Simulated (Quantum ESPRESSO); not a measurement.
# Bands by layer and vacuum level of bilayer T-CdCl2, part 5 of 5

Aim: the bands that angle-resolved photoemission would see on bilayer T-CdCl2, and the vacuum level. Spin–orbit coupling is left out of the bands unless a step names it.

Quantum ESPRESSO 7.5; DFT, PBEsol, plane waves, ultrasoft GBRV pseudopotentials, scalar-relativistic.

So far. Step 2 (The crystal that the slab is cut from): At this level the gap is 3.25 eV on the k-mesh of the self-consistent run, which can miss the band edges.

The database entry behind the starting cell has ideal inner coordinates that were not refined, so it need not match the best structure at ambient conditions.

## Step 6: Bands by layer (continued)

Peaks of A(k,E) at the labelled points: for each region the eleven nearest the zero at most, each over 6 % of that point's highest, and the highest may be left out; weight and spread sum the levels within three half widths or 0.3 eV, so near peaks share levels. Peaks of the spectral function, the first 40 of 81 rows:

```
point  weight on  E (eV)  A (1/eV)  weight near the peak  rms spread of levels (eV)
    K      total   -6.12     19.53                    10                      0.095
    K      total   -5.96     24.86                    10                      0.095
    K      total   -3.36     7.983                     2                          0
    K      total   -2.16     12.58                     4                      0.055
    K      total   -1.76     8.739                     3                       0.14
    K      total    -0.3     12.11                     4                      0.055
    K        top   -6.12     8.103                 4.264                      0.093
    K        top   -5.96     10.94                 4.264                      0.093
    K        top   -3.36     2.357                 0.589                          0
    K        top   -2.16     3.838                 1.164                       0.05
    K        top   -1.76     2.492                 0.823                      0.138
    K        top    -0.3     3.315                 1.142                      0.059
    K     middle   -6.14     2.043                 0.902                      0.102
    K     middle   -5.94     1.929                 0.902                      0.102
    K     middle   -3.36     2.941                 0.739                          0
    K     middle   -2.16     4.462                 1.529                      0.062
    K     middle   -1.76     3.535                 1.269                      0.143
    K     middle    -0.3     4.941                 1.569                      0.051
    Γ      total   -6.22     11.14                    10                      0.206
    Γ      total   -5.96     16.96                     6                      0.118
    Γ      total    -2.8      4.33                     2                      0.141
    Γ      total   -2.52     4.332                     2                      0.141
    Γ      total   -0.92     5.532                     5                      0.114
    Γ      total   -0.66     14.63                     6                      0.159
    Γ      total   -0.38     6.162                     3                      0.112
    Γ      total   -0.02     14.91                     4                      0.025
    Γ      total    3.72     4.084                     1                          0
    Γ      total    4.26     4.093                     1                          0
    Γ        top   -6.22     4.904                 4.562                      0.208
    Γ        top   -5.96     7.906                 2.734                      0.116
    Γ        top    -2.8     1.316                  0.66                       0.14
    Γ        top   -2.52     1.543                  0.66                       0.14
    Γ        top   -0.92     1.715                 1.361                      0.122
    Γ        top   -0.64     3.823                 1.656                      0.169
    Γ        top   -0.38     1.781                 0.851                      0.113
    Γ        top   -0.04     4.336                 1.167                      0.025
    Γ        top    3.72     1.346                 0.329                          0
    Γ        top    4.26     1.451                 0.355                          0
    Γ     middle   -6.22     1.334                 0.876                      0.189
    Γ     middle   -5.98     1.151                 0.533                      0.125
```

States with weight above 0.08 nearest the zero at K of the zone, within the window kept, -6.4 to 5.1 eV (levels that the program groups as degenerate share a row):

```
E (eV)  weight, total  weight, top  weight, middle
 -5.96           4.00         1.86            0.20
 -5.92           2.00         0.79            0.25
 -3.37           2.00         0.59            0.74
 -2.21           1.00         0.22            0.53
 -2.15           2.00         0.69            0.55
 -2.06           1.00         0.25            0.46
 -1.76           2.00         0.57            0.81
 -0.36           1.00         0.34            0.30
 -0.29           2.00         0.49            0.90
 -0.20           1.00         0.31            0.36
```

States with weight above 0.08 nearest the zero at Γ of the zone, within the window kept, -6.4 to 5.1 eV (levels that the program groups as degenerate share a row):

```
E (eV)  weight, total  weight, top  weight, middle
 -2.81           1.00         0.30            0.40
 -2.52           1.00         0.36            0.28
 -0.93           1.00         0.33            0.34
 -0.68           2.00         0.48            1.05
 -0.62           2.00         0.56            0.89
 -0.38           1.00         0.29            0.41
 -0.05           2.00         0.62            0.75
  0.00           2.00         0.54            0.92
  3.72           1.00         0.33            0.34
  4.26           1.00         0.35            0.29
```

States with weight above 0.08 nearest the zero at M of the zone, within the window kept, -6.4 to 5.1 eV (levels that the program groups as degenerate share a row):

```
E (eV)  weight, total  weight, top  weight, middle
 -2.80           1.00         0.28            0.40
 -2.63           1.00         0.31            0.35
 -1.58           1.00         0.26            0.46
 -1.49           1.00         0.29            0.40
 -1.38           1.00         0.31            0.34
 -1.19           1.00         0.27            0.43
 -0.34           1.00         0.32            0.32
 -0.13           1.00         0.29            0.41
 -0.02           1.00         0.28            0.39
 -0.01           1.00         0.26            0.47
```

## Step 7: Summary of results

```yaml
ionisation_potential: 7.94 eV
electron_affinity_kohn_sham: 4.22 eV
```

The valence top of bilayer T-CdCl2 lies 7.94 eV below the vacuum and the lowest empty level 4.22 eV. The gap on the path is direct at Γ. The scalar-relativistic gap is 0.47 eV wider than in the crystal as given, the usual direction, since the bands that disperse along the stacking narrow in few sheets; relaxation of the sheet may add to it. The in-plane lattice is the parent's, not this functional's own, and band edges are sensitive to such strain. Spin–orbit coupling is left out, which matters for the heavy atoms here. The affinity uses the Kohn–Sham gap, which is too small, so the true affinity is lower and the true ionisation potential usually higher.

Wall times in the study that this comes from, which may hold more runs than are used here (CdCl2, cutoff 544.2 eV), on shared hosts:

| program | run | level | atoms | k-mesh | hardware | wall time |
| --- | --- | --- | --- | --- | --- | --- |
| Quantum ESPRESSO's pw.x | SCF | PBEsol | 3 | 8×8×8 | 4 MPI ranks of AMD EPYC 9R45 (Zen 5) | 10 s |
| Quantum ESPRESSO's pw.x | relaxation of atoms | PBEsol+D3(BJ) | 6 | 6×6×1 | 4 MPI ranks of AMD EPYC 9R45 (Zen 5) | 66 s |
| Quantum ESPRESSO's pw.x | SCF | PBEsol | 6 | 12×12×1 | 4 MPI ranks of AMD EPYC 9R45 (Zen 5) | 28 s |
| Quantum ESPRESSO's pp.x and average.x | post-processing | PBEsol | 6 | 12×12×1 | 1 thread of AMD EPYC 9R45 (Zen 5) | 3.1 s |
| Quantum ESPRESSO's pw.x | bands at fixed density | PBEsol | 6 | – | 4 MPI ranks of AMD EPYC 9R45 (Zen 5) | 40 s |

Each time is that of one step. Some steps read the files of earlier runs, which need not all be listed here.

[Logs are printed without paths, hosts, clocks, repeated set-up lines and the standing remarks that a program may print on its own settings, such as how far it seeks lower states.]

[Hosts, paths, dates, database ids (printed as entryN), source tags and the programs' standing remarks are cut or masked in the printed files.]

[Maps of the electrostatic potential energy from the unnamed code leave out the sawtooth potential of an applied field or a dipole correction, so their vacuum need not be flat; work functions include it.]
